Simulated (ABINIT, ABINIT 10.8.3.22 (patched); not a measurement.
## How slowly RPA converges: RbCaH3 (Pm-3m)

How does the RPA correlation energy of RbCaH3 (Pm-3m) approach its basis limit?

Main program and level: ABINIT 10.8.3.22 (patched build); LDA and many-body steps on it, plane waves.

### 1. The structure

The structure is cubic, space group Pm-3m (No. 221). Conventional cell: a = 4.547 Å, b = 4.547 Å, c = 4.547 Å, α = 90.00°, β = 90.00°, γ = 90.00°. Nearest to Rb lie 12 H at 3.22 Å. Nearest to Ca lie 6 H at 2.27 Å. H has 2 Ca at 2.27 Å and 8 H at 3.22 Å and 4 Rb at 3.22 Å nearest. Farther neighbours are not listed.

The cell and positions come from the Crystallography Open Database and are kept as given unless a step says otherwise.

### 2. Empty states on the mesh, 2×2×2 mesh, 319 bands

This step: ABINIT 10.8.3.22 (patched build); DFT, LDA, plane waves, norm-conserving pseudopotentials.

The sums over transitions need many empty states on a uniform mesh; this step solves for them.

File run.abi:

```
acell 3*1.0 Angstrom
rprim 
  4.547000000000 0.000000000000 0.000000000000
  0.000000000000 4.547000000000 0.000000000000
  0.000000000000 0.000000000000 4.547000000000
ntypat 3
znucl 37 20 1
natom 5
typat 1 2 3 3 3
xred 
  0.000000000000 0.000000000000 0.000000000000
  0.500000000000 0.500000000000 0.500000000000
  0.000000000000 0.500000000000 0.500000000000
  0.500000000000 0.000000000000 0.500000000000
  0.500000000000 0.500000000000 0.000000000000
pp_dirpath "pseudos"
pseudos "Rb.upf, Ca.upf, H.upf"
ecut 31
ngkpt 2 2 2
nshiftk 1
shiftk 0 0 0
kptopt 1
chksymbreak 0
iscf -2
irdden 1
istwfk *1
nband 319
nbdbuf 28
tolwfr 1e-09
nstep 60
prtvol 0
indata_prefix "in"
outdata_prefix "out"
tmpdata_prefix "tmp"
```

Started as:

```
$ abinit run.abi > log
```

Numbers of over 12 decimals in the logs are rounded to 6 here.

Output:

```text
.Version 10.8.3.22 of ABINIT. v10.8.2 released Aug 2026.

 Symmetries : space group Pm -3 m (#221); Bravais cP (primitive cubic)
[... echo of the input left out ...]
== DATASET  1 ==================================================================
-   mpi_nproc: 1, omp_nthreads: -1 (-1 if OMP is not activated)

--- !DatasetInfo
iteration_state: {dtset: 1, }
dimensions: {natom: 5, nkpt: 4, mband: 319, nsppol: 1, nspinor: 1, nspden: 1, mpw: 5248, }
cutoff_energies: {ecut:  31.0, pawecutdg:  -1.0, }
electrons: {nelect:   2.20000000E+01, charge:   0.00000000E+00, occopt:   1.00000000E+00, tsmear:   1.00000000E-02, }

 Real(R)+Recip(G) space primitive vectors, cartesian coordinates (Bohr,Bohr^-1):
 R(1)=  8.5925847  0.0000000  0.0000000  G(1)=  0.1163794  0.0000000  0.0000000
 R(2)=  0.0000000  8.5925847  0.0000000  G(2)=  0.0000000  0.1163794  0.0000000
 R(3)=  0.0000000  0.0000000  8.5925847  G(3)=  0.0000000  0.0000000  0.1163794
 Unit cell volume ucvol=  6.3441211E+02 bohr^3
 Angles (23,13,12)=  9.00000000E+01  9.00000000E+01  9.00000000E+01 degrees

 getcut: wavevector=  0.0000  0.0000  0.0000  ngfft=  45  45  45
         ecut(hartree)=     31.000   => boxcut(ratio)=   2.04307

--- Pseudopotential description ------------------------------------------------
- Rb Generated using ONCVPSP code by D. R. Hamann
- 37.00000   9.00000  180309                  znucl, zion, pspdat
12 -1012 2 -1 2226                            pspcod,pspxc,lmax,lloc,mmax
     nproj     2     2     2
  pspatm : epsatm=   34.43095479
         --- l  ekb(1:nproj) -->
             0    9.016699   -0.508289
             1    3.217695   -0.387021
             2    1.152608   -1.054299
 pspatm: atomic psp has been read  and splines computed

- Ca Generated using ONCVPSP code by D. R. Hamann
- 20.00000  10.00000  180309                  znucl, zion, pspdat
12 -1012 2 -1 1724                            pspcod,pspxc,lmax,lloc,mmax
     nproj     2     2     2
  pspatm : epsatm=   12.51424511
         --- l  ekb(1:nproj) -->
[...]
pspatm: atomic psp has been read  and splines computed

- H Generated using ONCVPSP code by D. R. Hamann
-  1.00000   1.00000  180309                  znucl, zion, pspdat
12 -1012 1 -1 1180                            pspcod,pspxc,lmax,lloc,mmax
     nproj     2     1     0
  pspatm : epsatm=    0.35439867
         --- l  ekb(1:nproj) -->
[...]
1   -0.275071
 pspatm: atomic psp has been read  and splines computed

--------------------------------------------------------------------------------

================================================================================
 prteigrs : about to open file out_EIG
 Non-SCF case, kpt    1 (  0.00000  0.00000  0.00000), residuals and eigenvalues=
  2.35E-11  5.13E-11  5.73E-11  4.07E-10  5.36E-10  3.10E-11  2.42E-10  9.85E-10
  9.17E-10  6.56E-10  8.68E-10  3.64E-11  3.60E-11  7.35E-10  1.50E-11  1.52E-10
  2.20E-10  4.40E-10  8.59E-10  5.23E-10  5.42E-11  6.64E-11  3.33E-11  2.52E-10
[...]
3.84E-06  2.16E-06  6.56E-06  3.17E-05  5.04E-05  9.49E-05  9.88E-05
 -1.4112E+00 -9.3480E-01 -7.2233E-01 -7.2233E-01 -7.2233E-01 -3.4883E-01
 -3.4883E-01 -3.4883E-01 -1.0962E-01 -1.9952E-02 -1.9952E-02  2.1017E-01
  2.1017E-01  2.1017E-01  2.5867E-01  2.5867E-01  2.5867E-01  2.6152E-01
[...]
4.3968E+00  4.3968E+00  4.3968E+00  4.4039E+00  4.4053E+00  4.4053E+00
  4.4053E+00  4.4284E+00  4.4284E+00  4.4284E+00  4.4705E+00  4.4712E+00
  4.4721E+00
 prteigrs : prtvol=0 or 1, do not print more k-points.

--- !ResultsGS
iteration_state: {dtset: 1, }
comment   : Summary of ground state results
lattice_vectors:
- [  8.5925847,   0.0000000,   0.0000000, ]
- [  0.0000000,   8.5925847,   0.0000000, ]
- [  0.0000000,   0.0000000,   8.5925847, ]
lattice_lengths: [   8.59258,    8.59258,    8.59258, ]
lattice_angles: [ 90.000,  90.000,  90.000, ] # degrees, (23, 13, 12)
lattice_volume:   6.3441211E+02
convergence: {deltae:  0.000E+00, res2:  0.000E+00, residm:  9.856E-10, diffor:  0.000E+00, }
etotal    :  -6.75798188E+01
entropy   :   0.00000000E+00
fermie    :  -6.52540829E-03
cartesian_stress_tensor: null
pressure_GPa: null
xred      :
- [  0.0000E+00,   0.0000E+00,   0.0000E+00, Rb]
- [  5.0000E-01,   5.0000E-01,   5.0000E-01, Ca]
- [  0.0000E+00,   5.0000E-01,   5.0000E-01,  H]
- [  5.0000E-01,   0.0000E+00,   5.0000E-01,  H]
- [  5.0000E-01,   5.0000E-01,   0.0000E+00,  H]
cartesian_forces: null
force_length_stats: {min: null, max: null, mean: null, }

 Integrated electronic density in atomic spheres:
 ------------------------------------------------
 Atom  Sphere_radius  Integrated_density
[...]
================================================================================

 ----iterations are completed or convergence reached----

 Mean square residual over all n,k,spin=   30.085E-11; max=  98.556E-11
 reduced coordinates (array xred) for    5 atoms
[...]
0.500000000000      0.000000000000      0.500000000000
       0.500000000000      0.500000000000      0.000000000000

 cartesian coordinates (angstrom) at end:
    1      0.000000     0.000000     0.000000
    2      2.273500     2.273500     2.273500
    3      0.000000     2.273500     2.273500
    4      2.273500     0.000000     2.273500
    5      2.273500     2.273500     0.000000
 length scales=  1.889726125908  1.889726125908  1.889726125908 bohr
              =  1.000000000000  1.000000000000  1.000000000000 angstroms
 prteigrs : about to open file out_EIG
 Eigenvalues (hartree) for nkpt=   4  k points:
 kpt#   1, nband=319, wtk=  0.12500, kpt=  0.0000  0.0000  0.0000 (reduced coord)
[...]
4.36153    4.36153    4.36684    4.36684    4.36684    4.37088    4.37088    4.37088
   4.39422    4.39422    4.39681    4.39681    4.39681    4.40386    4.40530    4.40530
   4.40531    4.42839    4.42841    4.42841    4.47052    4.47117    4.47210
 prteigrs : prtvol=0 or 1, do not print more k-points.

== END DATASET(S) ==============================================================
================================================================================

 -outvars: echo values of variables after computation  --------
            nband         319
             nkpt           4
          spgroup         221
 [... the other variables as echoed above ...]

 Calculation completed.
```

The job ended after 5.1 min (1 MPI rank of Arm Neoverse V2, shared host; peak memory 0.21 GiB).

This step gave:

* gap: 2.932 eV
* k of the valence top: 0.5, 0.5, 0
* k of the conduction bottom: 0.5, 0.5, 0
* least direct gap: 2.932 eV
* k points computed: 4
* lowest point of the top converged band, above the valence top: 113.9466 eV

On this mesh the gap is 2.932 eV.

The density comes from a self-consistent run that is not shown.

### 3. RPA energy: 2×2×2 mesh, 57 bands, screening to 43.5 eV

The RPA dielectric matrix is built and inverted for each q.

This step: RPA screening on LDA, plane waves, norm-conserving pseudopotentials.

Changes to run.abi since step 2:

```diff
@@ -23,10 +23,15 @@
 chksymbreak 0
-iscf -2
-irdden 1
 istwfk *1
-nband 319
-nbdbuf 28
-tolwfr 1e-09
-nstep 60
-prtvol 0
+occopt 1
+irdwfk 1
+optdriver 3
+nband 57
+ecuteps 1.6
+inclvkb 2
+awtr 1
+symchi 1
+gwcalctyp 1
+nfreqre 0
+nfreqim 8
+gwrpacorr 1
 indata_prefix "in"
```

Started as:

```
$ abinit run.abi > log
```

Output:

```text
.Version 10.8.3.22 of ABINIT. v10.8.2 released Aug 2026.

 Symmetries : space group Pm -3 m (#221); Bravais cP (primitive cubic)
[... echo of the input left out ...]
== DATASET  1 ==================================================================
-   mpi_nproc: 1, omp_nthreads: -1 (-1 if OMP is not activated)

--- !DatasetInfo
iteration_state: {dtset: 1, }
dimensions: {natom: 5, nkpt: 4, mband: 57, nsppol: 1, nspinor: 1, nspden: 1, mpw: 5248, }
cutoff_energies: {ecut:  31.0, pawecutdg:  -1.0, }
electrons: {nelect:   2.20000000E+01, charge:   0.00000000E+00, occopt:   1.00000000E+00, tsmear:   1.00000000E-02, }

 SCREENING: Calculation of the susceptibility and dielectric matrices

 Based on a program developped by R.W. Godby, V. Olevano, G. Onida, and L. Reining.
 Incorporated in ABINIT by V. Olevano, G.-M. Rignanese, and M. Torrent.
.Using double precision arithmetic ; gwpc =  8

[... cell and pseudopotentials left out ...]
--------------------------------------------------------------------------------

 ==== K-mesh for the wavefunctions ====
 Number of points in the irreducible wedge :     4
[... list of points left out ...]
 Together with 48 symmetry operations and time-reversal symmetry
 yields     8 points in the full Brillouin Zone.

 ==== Q-mesh for the screening function ====
 Number of points in the irreducible wedge :     4
[... list of points left out ...]
 Together with 48 symmetry operations and time-reversal symmetry
 yields     8 points in the full Brillouin Zone.

 setmesh: FFT mesh size selected  =    25x   25x   25
          total number of points  =        15625

 vcoul_init : cutoff-mode = AUXILIARY_FUNCTION
 q-points for optical limit:   1
     1)      0.000010    0.000020    0.000030

- screening: taking advantage of time-reversal symmetry
- Maximum band index for partially occupied states nbvw = 11
- Remaining bands to be divided among processors   nbcw = 46
- Number of bands treated by each node ~46

 Number of electrons calculated from density =   22.0000; Expected =   22.0000
 average of density, n =  0.034678
 r_s =    1.9023
 omega_plasma =   17.9631 [eV]

 calculating chi0 at frequencies [eV] :
  1    0.000000E+00    0.000000E+00
  2    0.000000E+00    1.343289E+03
  3    0.000000E+00    2.404413E+02
[...]
8    0.000000E+00    3.079585E+00
  9    0.000000E+00    5.512287E-01

--------------------------------------------------------------------------------
  q-point number  1        q = ( 0.000000, 0.000000, 0.000000) [r.l.u.]
--------------------------------------------------------------------------------
[... chi0 elements left out ...]
  [... further frequencies ...]

 For q-point:  0.000010 0.000020 0.000030
  dielectric constant =   3.8287
  dielectric constant without local fields =   4.2869

  Average fulfillment of the sum rule on Im[epsilon] for q-point    1 :     62.13  [%]
[... wings left out ...]
  q-point number  2        q = ( 0.500000, 0.000000, 0.000000) [r.l.u.]
--------------------------------------------------------------------------------
[... chi0 elements left out ...]
  [... further frequencies ...]

  Average fulfillment of the sum rule on Im[epsilon] for q-point    2 :     71.55  [%]

 [... 2 further q-points ...]
```

It took 7.3 s on 1 MPI rank; peak memory 0.17 GiB.

This step gave:

```yaml
eps_infinity_with_local_fields_on_this_mesh_along_the_program_s_q_direction: 3.829
the_same_without_local_fields: 4.287
plasma_frequency: 17.96 eV
plane_waves_in_the_screening_matrix: 57
rpa_correlation_energy: -9.675 eV
```

Local fields lower ε∞ by 11 %. On a Γ-centred mesh this coarse the value itself is usually too large, while a short band sum pulls it down.

### 4. RPA energy: 2×2×2 mesh, 110 bands, screening to 70.7 eV

Changes to run.abi since step 3:

```diff
@@ -27,4 +27,4 @@
 optdriver 3
-nband 57
-ecuteps 1.6
+nband 110
+ecuteps 2.6
 inclvkb 2
```

Started as:

```
$ abinit run.abi > log
```

Output:

```text
.Version 10.8.3.22 of ABINIT. v10.8.2 released Aug 2026.

 Symmetries : space group Pm -3 m (#221); Bravais cP (primitive cubic)
[... echo of the input left out ...]
== DATASET  1 ==================================================================
-   mpi_nproc: 1, omp_nthreads: -1 (-1 if OMP is not activated)

--- !DatasetInfo
iteration_state: {dtset: 1, }
dimensions: {natom: 5, nkpt: 4, mband: 110, nsppol: 1, nspinor: 1, nspden: 1, mpw: 5248, }
cutoff_energies: {ecut:  31.0, pawecutdg:  -1.0, }
electrons: {nelect:   2.20000000E+01, charge:   0.00000000E+00, occopt:   1.00000000E+00, tsmear:   1.00000000E-02, }

 SCREENING: Calculation of the susceptibility and dielectric matrices

 Based on a program developped by R.W. Godby, V. Olevano, G. Onida, and L. Reining.
 Incorporated in ABINIT by V. Olevano, G.-M. Rignanese, and M. Torrent.
.Using double precision arithmetic ; gwpc =  8

[... cell and pseudopotentials left out ...]
--------------------------------------------------------------------------------

 ==== K-mesh for the wavefunctions ====
 Number of points in the irreducible wedge :     4
[...]
- Number of bands treated by each node ~99

 Number of electrons calculated from density =   22.0000; Expected =   22.0000
 average of density, n =  0.034678
 r_s =    1.9023
 omega_plasma =   17.9631 [eV]

 calculating chi0 at frequencies [eV] :
  1    0.000000E+00    0.000000E+00
  2    0.000000E+00    1.343289E+03
  3    0.000000E+00    2.404413E+02
[...]
8    0.000000E+00    3.079585E+00
  9    0.000000E+00    5.512287E-01

--------------------------------------------------------------------------------
  q-point number  1        q = ( 0.000000, 0.000000, 0.000000) [r.l.u.]
--------------------------------------------------------------------------------
[... chi0 elements left out ...]
  [... further frequencies ...]

 For q-point:  0.000010 0.000020 0.000030
  dielectric constant =   3.8124
  dielectric constant without local fields =   4.2909

  Average fulfillment of the sum rule on Im[epsilon] for q-point    1 :     75.43  [%]
[... wings left out ...]
  q-point number  2        q = ( 0.500000, 0.000000, 0.000000) [r.l.u.]
--------------------------------------------------------------------------------
[... chi0 elements left out ...]
  [... further frequencies ...]

  Average fulfillment of the sum rule on Im[epsilon] for q-point    2 :     80.26  [%]

 [... 2 further q-points ...]
```

Elapsed: 16 s, on 1 MPI rank; peak memory 0.26 GiB.

Numbers from this step:

| Item | Value |
| --- | --- |
| ε∞ with local fields, on this mesh, along the program's q direction | 3.812 |
| the same without local fields | 4.291 |
| plasma frequency | 17.96 eV |
| plane waves in the screening matrix | 123 |
| RPA correlation energy | -15.32 eV |

### 5. RPA energy: 2×2×2 mesh, 193 bands, screening to 108.8 eV

Changes to run.abi since step 4:

```diff
@@ -27,4 +27,4 @@
 optdriver 3
-nband 110
-ecuteps 2.6
+nband 193
+ecuteps 4
 inclvkb 2
```

Started as:

```
$ abinit run.abi > log
```

Output:

```text
.Version 10.8.3.22 of ABINIT. v10.8.2 released Aug 2026.

 Symmetries : space group Pm -3 m (#221); Bravais cP (primitive cubic)
[... echo of the input left out ...]
== DATASET  1 ==================================================================
-   mpi_nproc: 1, omp_nthreads: -1 (-1 if OMP is not activated)

--- !DatasetInfo
iteration_state: {dtset: 1, }
dimensions: {natom: 5, nkpt: 4, mband: 193, nsppol: 1, nspinor: 1, nspden: 1, mpw: 5248, }
cutoff_energies: {ecut:  31.0, pawecutdg:  -1.0, }
[...]
[... chi0 elements left out ...]
  [... further frequencies ...]

 For q-point:  0.000010 0.000020 0.000030
  dielectric constant =   3.8122
  dielectric constant without local fields =   4.2920

  Average fulfillment of the sum rule on Im[epsilon] for q-point    1 :     82.90  [%]
[... wings left out ...]
  q-point number  2        q = ( 0.500000, 0.000000, 0.000000) [r.l.u.]
--------------------------------------------------------------------------------
[... chi0 elements left out ...]
  [... further frequencies ...]

  Average fulfillment of the sum rule on Im[epsilon] for q-point    2 :     85.58  [%]

 [... 2 further q-points ...]
```

The job ended after 42 s (1 MPI rank; peak memory 0.48 GiB).

This step gave:

| Item | Value |
| --- | --- |
| ε∞ with local fields, on this mesh, along the program's q direction | 3.812 |
| the same without local fields | 4.292 |
| plasma frequency | 17.96 eV |
| plane waves in the screening matrix | 251 |
| RPA correlation energy | -20.54 eV |

### 6. RPA energy: 2×2×2 mesh, 291 bands, screening to 144.2 eV

Changes to run.abi since step 5:

```diff
@@ -27,4 +27,4 @@
 optdriver 3
-nband 193
-ecuteps 4
+nband 291
+ecuteps 5.3
 inclvkb 2
```

Started as:

```
$ abinit run.abi > log
```

Output:

```text
.Version 10.8.3.22 of ABINIT. v10.8.2 released Aug 2026.

 Symmetries : space group Pm -3 m (#221); Bravais cP (primitive cubic)
[... echo of the input left out ...]
== DATASET  1 ==================================================================
-   mpi_nproc: 1, omp_nthreads: -1 (-1 if OMP is not activated)

--- !DatasetInfo
iteration_state: {dtset: 1, }
dimensions: {natom: 5, nkpt: 4, mband: 291, nsppol: 1, nspinor: 1, nspden: 1, mpw: 5248, }
cutoff_energies: {ecut:  31.0, pawecutdg:  -1.0, }
[...]
[... chi0 elements left out ...]
  [... further frequencies ...]

 For q-point:  0.000010 0.000020 0.000030
  dielectric constant =   3.8105
  dielectric constant without local fields =   4.2923

  Average fulfillment of the sum rule on Im[epsilon] for q-point    1 :     87.27  [%]
[... wings left out ...]
  q-point number  2        q = ( 0.500000, 0.000000, 0.000000) [r.l.u.]
--------------------------------------------------------------------------------
[... chi0 elements left out ...]
  [... further frequencies ...]

  Average fulfillment of the sum rule on Im[epsilon] for q-point    2 :     88.86  [%]

 [... 2 further q-points ...]
```

Wall time 96 s (1 MPI rank); peak memory 0.79 GiB.

Numbers from this step:

| Quantity | Value |
| --- | --- |
| ε∞ with local fields, on this mesh, along the program's q direction | 3.811 |
| the same without local fields | 4.292 |
| plasma frequency | 17.96 eV |
| plane waves in the screening matrix | 365 |
| RPA correlation energy | -23.27 eV |

### 7. RPA energy: 2×2×2 mesh, 110 bands, screening to 136.1 eV, 4 frequencies

Changes to run.abi since step 6:

```diff
@@ -27,4 +27,4 @@
 optdriver 3
-nband 291
-ecuteps 5.3
+nband 110
+ecuteps 5
 inclvkb 2
@@ -34,3 +34,3 @@
 nfreqre 0
-nfreqim 8
+nfreqim 4
 gwrpacorr 1
```

Started as:

```
$ abinit run.abi > log
```

Output:

```text
.Version 10.8.3.22 of ABINIT. v10.8.2 released Aug 2026.

 Symmetries : space group Pm -3 m (#221); Bravais cP (primitive cubic)
[... echo of the input left out ...]
== DATASET  1 ==================================================================
-   mpi_nproc: 1, omp_nthreads: -1 (-1 if OMP is not activated)

--- !DatasetInfo
iteration_state: {dtset: 1, }
dimensions: {natom: 5, nkpt: 4, mband: 110, nsppol: 1, nspinor: 1, nspden: 1, mpw: 5248, }
cutoff_energies: {ecut:  31.0, pawecutdg:  -1.0, }
[...]
[... chi0 elements left out ...]
  [... further frequencies ...]

 For q-point:  0.000010 0.000020 0.000030
  dielectric constant =   3.8074
  dielectric constant without local fields =   4.2909

  Average fulfillment of the sum rule on Im[epsilon] for q-point    1 :     73.07  [%]
[... wings left out ...]
  q-point number  2        q = ( 0.500000, 0.000000, 0.000000) [r.l.u.]
--------------------------------------------------------------------------------
[... chi0 elements left out ...]
  [... further frequencies ...]

  Average fulfillment of the sum rule on Im[epsilon] for q-point    2 :     78.59  [%]

 [... 2 further q-points ...]
```

Run time: 24 s. Hardware: 1 MPI rank; peak memory 0.32 GiB.

This step gave:

- ε∞ with local fields, on this mesh, along the program's q direction: 3.807
- the same without local fields: 4.291
- plasma frequency: 17.96 eV
- plane waves in the screening matrix: 341
- RPA correlation energy: -19.09 eV

### 8. The rungs together

Times are wall times on 1 MPI rank of Arm Neoverse V2, shared host, good to a factor of about two.

```
bands  cutoff (eV)  plane waves  frequencies  E_c (eV/atom)   time
   57         43.5           57            8         -1.935  7.3 s
  110         70.7          123            8         -3.065   16 s
  193        108.8          251            8         -4.108   42 s
  291        144.2          365            8         -4.654   96 s
  110        136.1          341            4         -3.819   24 s
```

### 9. What came out

| Quantity | Value |
| --- | --- |
| 2×2×2 mesh, 57 bands, screening to 43.5 eV | -1.935 eV/atom |
| 2×2×2 mesh, 110 bands, screening to 70.7 eV | -3.065 eV/atom |
| 2×2×2 mesh, 193 bands, screening to 108.8 eV | -4.108 eV/atom |
| 2×2×2 mesh, 291 bands, screening to 144.2 eV | -4.654 eV/atom |
| limit by the two highest rungs | -5.69 eV/atom |

**Reading.** Rows off the diagonal of bands and cutoff are checks and stay out of the ladder. The energy is still falling: −0.546 eV/atom over the last rung. A line in cutoff^(−3/2) puts the limit near -5.69 eV/atom, 22 % beyond the top rung; the pair below gives -5.26, so the estimate is rough. The value holds the valence electrons of these pseudopotentials alone, on one mesh; differences between structures converge far faster than the total.

[Paths, hosts, dates, memory and timing lines, banners, echoed tables and standing remarks are left out of the program output.]

[Logs are printed without paths, hosts, clocks, repeated set-up lines and the standing remarks that a program may print on its own settings, such as how far it seeks lower states.]

[Runs of the session that timed out or met a known fault of the program may be left out.]

[Hosts, paths, dates, database ids (printed as entryN), source tags and the programs' standing remarks are cut or masked in the printed files.]

[G0W0 gaps are taken among the corrected bands and points alone; a level outside them can change the order at an edge.]

[Where the unnamed code stands beside ABINIT at settings called matched, ABINIT's density can come from a denser mesh and the files from another edition; pairs whose starting gaps differed by over 0.03 eV were left out, so agreement reads better than it is.]
